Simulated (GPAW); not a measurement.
# Angle-resolved view of the (100) face of hcp Be (16-atom slab), part 3 of 3

How far below the vacuum do the levels of the (100) face of hcp Be (16-atom slab) lie, and where along the normal do they sit?

GPAW 26.7.0; DFT, PBEsol, PAW datasets of GPAW, plane waves, scalar-relativistic.

So far, work function, upper face (eV): step 2 (relaxing the atoms) 4.57.

### Step 3. Layer-resolved bands, DOS and potential (continued)

Peaks of A(k,E) at the labelled points: for each region the eleven nearest the zero at most, each over 6 % of that point's highest, and the highest may be left out; weight and spread sum the levels within three half widths or 0.3 eV, so near peaks share levels. Peaks of the spectral function, the first 40 of 92 rows:

| point | weight on | E (eV) | A (1/eV) | weight near the peak | rms spread of levels (eV) |
| --- | --- | --- | --- | --- | --- |
| X | total | -3.4 | 2.724 | 2 | 0.114 |
| X | total | -2.62 | 2.231 | 2 | 0.231 |
| X | total | -2.18 | 2.284 | 3 | 0.397 |
| X | total | -1.66 | 2.17 | 2 | 0.254 |
| X | total | -1.02 | 2.083 | 1 | 0 |
| X | total | -0.38 | 2.083 | 1 | 0 |
| X | total | 0.26 | 2.155 | 2 | 0.236 |
| X | total | 0.72 | 2.08 | 2 | 0.236 |
| X | total | 2.58 | 6.28 | 6 | 0.166 |
| X | top | -5.02 | 0.921 | 0.91 | 0.27 |
| X | top | -3.38 | 0.908 | 0.709 | 0.114 |
| X | top | -2.64 | 0.281 | 0.245 | 0.221 |
| X | top | -2.18 | 0.365 | 0.409 | 0.371 |
| X | top | -1.66 | 0.364 | 0.322 | 0.254 |
| X | top | -1 | 0.409 | 0.198 | 0 |
| X | top | -0.38 | 0.467 | 0.236 | 0 |
| X | top | 0.26 | 0.406 | 0.404 | 0.234 |
| X | top | 0.72 | 0.44 | 0.404 | 0.234 |
| X | middle | -5.16 | 1.282 | 1.146 | 0.246 |
| X | middle | -3.54 | 0.349 | 0.186 | 0.101 |
| X | middle | -2.62 | 0.773 | 0.815 | 0.23 |
| X | middle | -2.18 | 0.888 | 1.049 | 0.362 |
| X | middle | -1.68 | 0.552 | 0.674 | 0.242 |
| X | middle | -1.02 | 0.39 | 0.166 | 0 |
| X | middle | -0.38 | 0.429 | 0.191 | 0 |
| X | middle | 0.26 | 0.626 | 0.546 | 0.234 |
| X | middle | 0.72 | 0.519 | 0.546 | 0.234 |
| X | middle | 2.54 | 2.31 | 1.849 | 0.154 |
| Γ | total | -6.06 | 1.715 | 1 | 0 |
| Γ | total | -3.98 | 3.67 | 4 | 0.259 |
| Γ | total | -3.6 | 2.831 | 4 | 0.343 |
| Γ | total | -3.16 | 2.31 | 2 | 0.205 |
| Γ | total | -2.26 | 1.995 | 1 | 0 |
| Γ | total | -1.56 | 2.101 | 2 | 0.255 |
| Γ | total | -1.08 | 2.056 | 2 | 0.255 |
| Γ | total | 0.22 | 2.931 | 2 | 0.103 |
| Γ | total | 1.18 | 5.634 | 6 | 0.225 |
| Γ | total | 1.48 | 5.313 | 6 | 0.225 |
| Γ | top | -7.36 | 0.278 | 0.166 | 0 |
| Γ | top | -6.06 | 0.23 | 0.129 | 0 |

The planar mean, electrostatic potential oscillates, so the rows of the table below give means over windows of 1.9 Å about each position, cut where the curve ends. Its maxima inside the range that stand out by 2 % of the span (Å: eV): 8.4: -2.59, 10.3: -2.84, 12.3: -3.26, 14.3: -3.19, 16.3: -3.26, 18.2: -2.84, 20.1: -2.59. Its minima: 7.5: -11.7, 9.4: -11.4, 11.3: -10.9, 13.1: -10.1, 15.4: -10.1, 17.2: -10.9, 19.1: -11.4, 21.0: -11.7.

From the Fermi level. The planar mean, electrostatic potential by z; means over each step:

z (Å), planar mean, electrostatic potential (eV) and a bar from the least value:
```
     0.95        4.6 ##############################
     2.85        4.6 ##############################
     4.75        4.5 ##############################
     6.65       -2.6 ############
     8.55       -7.2 
    10.45       -7.2 
    12.35       -7.3 
    14.25       -7.1 
    16.15       -7.3 
    18.05       -7.2 
    19.95       -7.2 
    21.85       -2.7 ############
    23.75        4.5 ##############################
    25.65        4.6 ##############################
    27.55        4.6 ##############################
```

The DOS has structure finer than the step of the table below, so its rows give means over 0.5 eV, whole bins alone (the curve runs from -12.4 to 2.9 eV). Peaks (eV: height): -5.20: 4.12, -4.40: 4.31, -4.00: 4.57, -3.30: 5.10, -2.30: 5.06, 2.00: 5.54, 2.60: 6.50.

The DOS by E, zero at the Fermi level; means over each step:

| E (eV) | DOS (states/eV/cell) |
| --- | --- |
| -12.0 | 0 |
| -11.5 | 0.00920 |
| -11.0 | 0.410 |
| -10.5 | 0.939 |
| -10.0 | 1.30 |
| -9.5 | 1.61 |
| -9.0 | 1.82 |
| -8.5 | 2.02 |
| -8.0 | 2.52 |
| -7.5 | 2.38 |
| -7.0 | 2.85 |
| -6.5 | 2.86 |
| -6.0 | 3.17 |
| -5.5 | 3.41 |
| -5.0 | 3.61 |
| -4.5 | 3.76 |
| -4.0 | 4.08 |
| -3.5 | 4.36 |
| -3.0 | 4.46 |
| -2.5 | 4.59 |
| -2.0 | 4.51 |
| -1.5 | 3.39 |
| -1.0 | 2.78 |
| -0.5 | 2.14 |
| 0.0 | 1.96 |
| 0.5 | 2.18 |
| 1.0 | 2.77 |
| 1.5 | 2.91 |
| 2.0 | 4.91 |
| 2.5 | 5.76 |

Electrostatic potential energy averaged over the atom's compensation charge by atom:

| atom | electrostatic potential energy averaged over the atom's compensation charge (eV) |
| --- | --- |
| Be1 | -59.1 |
| Be2 | -58.4 |
| Be3 | -58.8 |
| Be4 | -58.8 |
| Be5 | -58.9 |
| Be6 | -59.0 |
| Be7 | -59.0 |
| Be8 | -59.1 |
| Be9 | -59.1 |
| Be10 | -59.0 |
| Be11 | -59.0 |
| Be12 | -58.9 |
| Be13 | -58.8 |
| Be14 | -58.8 |
| Be15 | -58.4 |
| Be16 | -59.1 |

States with weight above 0.08 nearest the zero at X of the zone, within the window kept, -8.0 to 2.6 eV (levels that the program groups as degenerate share a row):

| E (eV) | weight, total | weight, top | weight, middle |
| --- | --- | --- | --- |
| -2.63 | 1.00 | 0.09 | 0.37 |
| -2.17 | 1.00 | 0.16 | 0.44 |
| -1.66 | 1.00 | 0.16 | 0.23 |
| -1.01 | 1.00 | 0.20 | 0.17 |
| -0.38 | 1.00 | 0.24 | 0.19 |
| 0.26 | 1.00 | 0.18 | 0.31 |
| 0.73 | 1.00 | 0.22 | 0.24 |
| 2.48 | 1.00 | 0.05 | 0.48 |
| 2.51 | 1.00 | 0.03 | 0.52 |
| 2.59 | 1.00 | 0.20 | 0.30 |

States with weight above 0.08 nearest the zero at Γ of the zone, within the window kept, -8.0 to 2.6 eV (levels that the program groups as degenerate share a row):

| E (eV) | weight, total | weight, top | weight, middle |
| --- | --- | --- | --- |
| -1.57 | 1.00 | 0.14 | 0.35 |
| -1.07 | 1.00 | 0.21 | 0.20 |
| 0.08 | 1.00 | 0.17 | 0.26 |
| 0.29 | 1.00 | 0.22 | 0.30 |
| 1.07 | 1.00 | 0.09 | 0.14 |
| 1.14 | 1.00 | 0.08 | 0.73 |
| 1.22 | 1.00 | 0.04 | 0.24 |
| 1.47 | 1.00 | 0.30 | 0.16 |
| 1.51 | 1.00 | 0.34 | 0.14 |
| 1.71 | 1.00 | 0.24 | 0.12 |

States with weight above 0.08 nearest the zero at Y of the zone, within the window kept, -8.0 to 2.6 eV (levels that the program groups as degenerate share a row):

| E (eV) | weight, total | weight, top | weight, middle |
| --- | --- | --- | --- |
| -7.31 | 2.00 | 0.49 | 0.53 |
| -6.35 | 2.00 | 0.42 | 0.46 |
| -5.26 | 2.00 | 0.33 | 0.51 |
| -4.16 | 2.00 | 0.20 | 0.78 |
| -2.43 | 2.00 | 0.79 | 0.12 |
| -0.41 | 2.00 | 0.88 | 0.06 |
| 2.53 | 2.00 | 0.18 | 0.83 |

States with weight above 0.08 nearest the zero at S of the zone, within the window kept, -8.0 to 2.6 eV (levels that the program groups as degenerate share a row):

| E (eV) | weight, total | weight, top | weight, middle |
| --- | --- | --- | --- |
| -3.81 | 2.00 | 0.22 | 0.29 |
| -3.77 | 2.00 | 0.25 | 0.53 |
| -3.68 | 2.00 | 0.10 | 1.11 |
| -3.63 | 2.00 | 0.19 | 1.05 |
| -2.89 | 2.00 | 0.99 | 0.00 |
| -2.55 | 2.00 | 0.97 | 0.01 |
| 1.78 | 2.00 | 0.11 | 1.05 |
| 1.80 | 2.00 | 0.08 | 0.98 |
| 2.46 | 2.00 | 0.30 | 0.25 |
| 2.49 | 2.00 | 0.29 | 0.50 |

The largest force component on a free atom is 0.017 eV/Å, so the atoms are at rest for these settings too.

### Step 4. Outcome

| Quantity | Value |
| --- | --- |
| work function | 4.58 eV |
| states held at the top | -0.41 eV at Y (44 % on each face); -2.55 eV at S (49 % on each face); -2.89 eV at S (49 % on each face) |

In words: The Fermi level of the (100) face of hcp Be (16-atom slab) lies 4.58 eV below the vacuum. 3 levels of weight over 0.3 between −3.0 and 2.7 eV at the labelled points keep to the outer layers (over 36 % in the top region, under 6 % in the middle), as surface states do; of these the nearest to the zero is at -0.41 eV (Y).

What the underlying runs cost (GPAW, PBEsol, Be, 16 atoms, cutoff 420 eV), all on 4 MPI ranks of AMD EPYC 9R45 (Zen 5), shared host:

| run | k-mesh | wall time |
| --- | --- | --- |
| relaxation | 14×8×1 | 2.8 min |
| SCF and bands | 16×10×1 | 42 s |

[Logs are printed without paths, hosts, clocks, repeated set-up lines and the standing remarks that a program may print on its own settings, such as how far it seeks lower states.]

[Hosts, paths, dates, database ids (printed as entryN), source tags and the programs' standing remarks are cut or masked in the printed files.]

[Maps of the electrostatic potential energy from the unnamed code leave out the sawtooth potential of an applied field or a dipole correction, so their vacuum need not be flat; work functions include it.]
